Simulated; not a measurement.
# The substitutional impurity Mo_Si in Si3N4 (P6_3/m) at charge +1, part 2 of 2

How does the lattice of Si3N4 (P6_3/m) respond to Mo_Si at charge +1, and which states lie at the filling edge? The model is a cell of 126 host atoms with 1 Si taken out and 1 Mo put in.

Plane-wave PAW DFT, PBEsol; relaxation and single points of a defect supercell at fixed charge in a uniform background.

So far: The structure; Relaxation, PBEsol.

## (3) Single point

Level of this step: plane-wave PAW DFT, PBEsol; single point of a charged defect supercell on the structure relaxed with PBEsol; PAW set soft_1.

Defect states can disperse in a cell of this size, so the energy is taken again at a 2×2×2 shifted mesh, on the relaxed structure. This run also reports how far each state near the gap is spread, and the spin density at the nuclei.

The sampling is now a 2×2×2 shifted mesh.

Contents of qp1_M1.point/input.yaml:

```yaml
crystal:
  checkpoint: "../qp1_M1.relax.run"
  host: checkpoint
total_charge: 1
basis:
  ecutwfc: 420
  xc_grid: 2
hamiltonian:
  xc: pbesol
  pseudopotentials: { kind: paw, paw: { folder: soft_1 }, xc_functional: pbe }
kpoints:
  mp_grid: { grid: [2, 2, 2], shift: [0.5, 0.5, 0.5] }
magnetization:
  spin_polarized: true
  initial_magnetization: 1
  spin_locking: { lock_magnetization: hard }
scf:
  occupations: { method: fermi_dirac, width: 0.01 }
  max_iter: 80
output:
  forces: true
  eigenvalues: true
  charged_corrections:
    epsilon: [4.29, 4.29, 4.37]
    static_epsilon: [8.29, 8.29, 8.25]
    defect_position: [0.352834, 0.473222, 0.583333]
  eigenstates: { localisation: true }
  populations: true
  efg: {}
checkpoint:
  read: "../qp1_M1.relax.run"
  write: "../qp1_M1.point.run"
  compress: false
  write_wavefunctions: false
  write_every: 100000
```

On the command line:

```sh
> dft run input.yaml --threads 4 --pin off --max-ram 15073MiB --backend cpu --events-out ev --progress --plain --runs-dir out
```

Numbers of over 12 decimals in the logs are rounded to 6 here.

Output:

```text
[...]
crystal.checkpoint: the structure is that of <dir>, a `relax` run, at its step 7: its result, under pbesol at a charge of 1 e; 126 atoms read, 1 with a starting moment; crystal.structure_sha256 for this input is
Mo: output.efg is read without spin–orbit coupling, which moves field gradients at and beside such atoms by some per cent and up to a factor of two; PAW files take it under magnetization.noncollinear and magnetization.spin_orbit
[...]
Crystal: 126 atoms, lattice volume = 1318.628 Å³
Basis set: ecut = 420 eV, 25805 PW (Γ), exchange–correlation on 180×180×120 points (8 copies of the dense FFT grid, shifted against one another)
Bands: 419, of which v1, the nominal top of the filled ones, is band 293 counted from 1 (292 counted from 0)
Symmetry: 1 space group operations
[...]
k-points: 4 of 8 (time reversal used)
[...]
Stability of the state it starts from, as read at its close in the collinear treatment: not read negative (Ritz values of 1 − χ₀K, real part plus size of imaginary part, from 1.1 to 1.6, by its mixing steps under no symmetry); [...]
Starting moments: Σ|m| = 1 μB on 1 of 126 sites; this step starts from the density that it was given
[...]
iter 1 solved again at ethr=6.30e-8 eV; its pass at ethr=3.10e-3 eV (dr2=3.69e-4 eV) is discarded
[...]
SCF iter   5: F=-65245.653217 eV  HF=-65245.653217 eV  |F-HF|=2.10e-9  |Δ(HF+E_count)|=   2.36e-8  Δρ=6.65e-7 (↑6.65e-7 ↓5.27e-7)  dr2=2.46e-8  dr2_m=6.27e-10  M=1.000 μB ∫|m|=1.122 μB  ethr=1.09e-11  ⟨swp⟩=3.5  Hψ=8060  notcnv=0
SCF 1 converged in 5 iterations: F = -65245.653217 eV  dr2 = 2.46e-8
[...]
SCF converged after 5 iterations
Magnetization: 1.0000 μB (293.0000 up, 292.0000 down)
Absolute magnetization: 1.1242 μB (∫|ρ↑−ρ↓|, with the PAW one-centre terms)
[...]
Per-site moments (μB) at R_I (Å): [(1.142328401354149e-5, 0.713408), (0.00428832, 0.705263), (2.261571112956544e-5, 0.712712), [... 123 left out ...]
Free energy (F): -65245.653217 eV
[...]
Internal energy: -65245.653217 eV  (E = F + TS)
E sigma→0 (E₀):  -65245.653217 eV
Fermi energy:    9.633763 (↑ 9.633763, ↓ 9.161522) eV
[...]
--- Forces (eV/Å), atoms counted from 1 ---
  atom   1  Si     0.00137967     0.00013632     0.00032963
  atom   2  Si     0.00165565    -0.00357469     0.00168274
  [... 41 atoms left out ...]
  atom  44  Mo     0.00630868    -0.00617153     0.00510907
  [... 7 atoms left out ...]
  atom  52  Si    -0.00779673    -0.00495747    -0.00097095
  [... 3 atoms left out ...]
  atom  56  Si    -0.00211588     0.00388612     0.00018322
  [... 5 atoms left out ...]
  atom  62  N     -0.00063646     0.00291817    -0.00069316
  [... 4 atoms left out ...]
  atom  67  N     -0.00512501    -0.00508509    -0.00491286
  [... 3 atoms left out ...]
  atom  71  N     -0.00054454     0.00694571    -0.00478273
  [... 11 atoms left out ...]
  atom  83  N     -0.00163380     0.00326611     0.00137868
  [... 2 atoms left out ...]
  atom  86  Si     0.00207005    -0.00282735    -0.00161209
  [... 26 atoms left out ...]
  atom 113  N      0.00253373     0.00887207     0.00243662
  [... 13 atoms left out ...]
  max |Σ_I F_I| component: 1.55e-5 eV/Å
--- PAW observables at the nuclei: V_zz in 10²¹ V/m², potentials from the cell's mean, atoms counted from 1 ---
  [... 2 lines on atoms farther from the defect left out ...]
  atom   2  Si V_zz =    -1.543662   η = 0.6398   by run symmetry: allowed
            electrostatic potential = -1359.894539 V   contact ρ = 12820.699916 e/Å³   contact ρ_s (e/Å³): all electrons +0.250081, valence +0.254530
  [... 82 lines on atoms farther from the defect left out ...]
  atom  44  Mo V_zz =    -7.965692   η = 0.7058   by run symmetry: allowed
[...]
atom  52  Si V_zz =    +0.752452   η = 0.4852   by run symmetry: allowed
[...]
atom  56  Si V_zz =    -1.531915   η = 0.5092   by run symmetry: allowed
[...]
atom  62  N  V_zz =    -1.603095   η = 0.3876   by run symmetry: allowed
[...]
atom  67  N  V_zz =    -3.300472   η = 0.3823   by run symmetry: allowed
[...]
atom  71  N  V_zz =    -1.387679   η = 0.8561   by run symmetry: allowed
[...]
atom  83  N  V_zz =    -3.400777   η = 0.0333   by run symmetry: allowed
[...]
atom  86  Si V_zz =    -1.540302   η = 0.6426   by run symmetry: allowed
[...]
atom 113  N  V_zz =    -1.387226   η = 0.8549   by run symmetry: allowed
[...]
F Makov-Payne    = n/a  (the rows are of the electrons' constant alone; dft place-levels tells what screens the charge)
[...]
--- Band table (eV; the first three rows and the last of 8) ---
[...]
[... further k-points left out ...]
--- Löwdin populations: 126 sites ---
  site symbol       q [e]    m [muB]
     0     Si      2.6380     0.0000
     1     Si      2.6650     0.0127
  [... 41 atoms left out ...]
    43     Mo     12.7990     0.7805
  [... 7 atoms left out ...]
    51     Si      2.6506     0.0110
  [... 3 atoms left out ...]
    55     Si      2.6542     0.0087
  [... 5 atoms left out ...]
    61      N      5.7536    -0.0000
  [... 4 atoms left out ...]
    66      N      5.7921     0.1032
  [... 3 atoms left out ...]
    70      N      5.7232    -0.0079
  [... 11 atoms left out ...]
    82      N      5.8876    -0.0032
  [... 2 atoms left out ...]
    85     Si      2.6649     0.0127
  [... 26 atoms left out ...]
   112      N      5.7232    -0.0078
  [... 13 atoms left out ...]
  spilling = 0.013722 (of n_electrons = 585.000000)
```

Run time: 5.4 min. Hardware: 4 threads of Intel Xeon Platinum 8259CL at 2.50GHz (Skylake/Cascade Lake), shared host; peak memory 10 GiB.

Under PBEsol at a 2×2×2 shifted mesh the largest force component on this structure is 0.01 eV/Å.

From eigenstates.tsv, first k-point; energies on the run's zero. The participation number counts the atoms that a state is spread over, of 126; bands count from 0.

| spin | band | energy (eV) | occupation | participation | largest share on | share |
| --- | --- | --- | --- | --- | --- | --- |
| down | 286 | 7.736 | 1.00 | 18.5 | N22 | 0.11 |
| down | 287 | 7.796 | 1.00 | 58.2 | N36 | 0.03 |
| down | 288 | 7.836 | 1.00 | 29.6 | N23 | 0.08 |
| down | 289 | 7.957 | 1.00 | 28.2 | N19 | 0.07 |
| down | 290 | 7.977 | 1.00 | 70.6 | N23 | 0.03 |
| down | 291 | 8.045 | 1.00 | 43.4 | N19 | 0.05 |
| down | 292 | 10.191 | 0.00 | 3.0 | Mo44 | 0.57 |
| down | 293 | 10.226 | 0.00 | 3.3 | Mo44 | 0.52 |
| down | 294 | 11.146 | 0.00 | 5.3 | Mo44 | 0.39 |
| down | 295 | 11.627 | 0.00 | 4.9 | Mo44 | 0.42 |
| down | 296 | 11.984 | 0.00 | 5.1 | Mo44 | 0.42 |
| up | 287 | 7.792 | 1.00 | 58.2 | N36 | 0.03 |
| up | 288 | 7.834 | 1.00 | 29.5 | N23 | 0.08 |
| up | 289 | 7.955 | 1.00 | 29.2 | N19 | 0.07 |
| up | 290 | 7.973 | 1.00 | 66.2 | N21 | 0.03 |
| up | 291 | 8.043 | 1.00 | 43.0 | N63 | 0.05 |
| up | 292 | 9.290 | 1.00 | 3.2 | Mo44 | 0.54 |
| up | 293 | 9.976 | 0.00 | 3.5 | Mo44 | 0.50 |
| up | 294 | 10.989 | 0.00 | 5.3 | Mo44 | 0.39 |
| up | 295 | 11.386 | 0.00 | 4.8 | Mo44 | 0.43 |
| up | 296 | 11.800 | 0.00 | 4.8 | Mo44 | 0.43 |
| up | 297 | 12.845 | 0.00 | 95.2 | Si98 | 0.03 |

Under PBEsol at the first k-point of a 2×2×2 shifted mesh, the highest filled state is spin up, spread over 3 of 126 atoms, and the lowest empty one, 0.69 eV above it, is spin up, spread over 4 of 126 atoms.

Löwdin populations of the atoms near the centre, and their excess over far atoms of the same element, which can also hold differences between inequivalent host sites (the log counts sites from 0):

| atom | distance from the centre (Å) | electrons | excess |
| --- | --- | --- | --- |
| Mo44 | 0.15 | 12.799 | - |
| N67 | 1.78 | 5.792 | -0.109 |
| N62 | 1.88 | 5.754 | -0.148 |
| N113 | 1.92 | 5.723 | -0.178 |
| N71 | 1.93 | 5.723 | -0.178 |
| N83 | 2.96 | 5.888 | -0.014 |
| Si86 | 2.97 | 2.665 | 0.027 |
| Si2 | 2.97 | 2.665 | 0.027 |

The largest moments in the atoms' spheres: Mo44 0.40, N67 0.06, Si56 0.00, Si2 0.00, Si86 0.00, Si52 0.00 μB.

Isotropic hyperfine couplings from the contact spin densities (Fermi contact term with core polarisation, no dipolar part), the largest:

| atom | isotope | distance from the centre (Å) | contact spin density (e/Å³) | A (MHz) |
| --- | --- | --- | --- | --- |
| Mo44 | 95Mo | 0.15 | -1.32 | 57.1 |
| Si56 | 29Si | 3.09 | 0.331 | -43.6 |
| Si2 | 29Si | 2.97 | 0.250 | -32.9 |
| Si86 | 29Si | 2.97 | 0.250 | -32.9 |
| Si89 | 29Si | 3.16 | 0.192 | -25.3 |
| Si47 | 29Si | 3.17 | 0.192 | -25.2 |
| Si52 | 29Si | 3.09 | 0.180 | -23.7 |
| N62 | 14N | 1.88 | -0.0820 | -3.9 |
| N71 | 14N | 1.93 | -0.0704 | -3.4 |
| N113 | 14N | 1.92 | -0.0703 | -3.4 |

From the caveats of place-levels on the PBEsol run of this state at a 2×2×2 shifted mesh, each cut to its opening words:

- charge +1 (1 μB): flagged: stability check not made

## (4) Results

| Item | Value |
| --- | --- |
| charge | +1 |
| total moment | 1.00 μB, locked in the input |
| energy gained in the first finished relaxation of this state as set up | 6.96 eV, from the randomly displaced start |
| largest displacement from the ideal sites | 0.19 Å |
| neighbours of Mo44 | N 1.87, N 1.87, N 1.89, N 1.93, N 2.82, Si 2.98, Si 2.98, Si 3.01 Å |
| correction by place-levels, image charge and alignment (PBEsol) | 0.36 eV |
| move of Mo44 off its site | 0.15 Å |
| highest filled state at the first k-point | spin up, spread over 3 of 126 atoms |
| lowest empty state at the first k-point | 0.69 eV above it, spin up, spread over 4 of 126 atoms |
| largest contact hyperfine coupling | 57 MHz (95Mo, Mo44) |

In words: At charge +1 the cell relaxes by 6.96 eV from its start (a figure that depends in part on that start) in its first finished relaxation; after the last one (PBEsol) atoms stand up to 0.19 Å from the ideal sites; at the first k-point the highest filled state is spread over 3 of 126 atoms and the lowest empty one lies 0.69 eV above it. place-levels (PBEsol) holds charge +1 at 1 μB, and puts (+2/+1) at 0.26 eV and (+1/0) at 1.49 eV above the valence top, with a gap of 4.19 eV. The energy fell by 6.955 eV from the randomly displaced start; against the sites as typed, N71 ends farthest off, by 0.19 Å. Against a neutral run at the same places, place-levels reads the difference in charge as narrow (1.12 Å where it is widest against the cell, wide from 1.51 Å); the carrier so read can be that of either run. Limits: the images are only 8.7 Å apart; PBEsol makes the gap too small and tends to spread out bound carriers.

[Logs are printed without paths, hosts, clocks, repeated set-up lines and the standing remarks that a program may print on its own settings, such as how far it seeks lower states.]

[Hosts, paths, dates, database ids (printed as entryN), source tags and the programs' standing remarks are cut or masked in the printed files.]

[A defect's name tells the site on which it was built; relaxed atoms can leave that site.]

[For some hosts the program warned that the k-mesh of the response run may be too coarse for force constants and the static dielectric constant; such warnings are not shown here.]
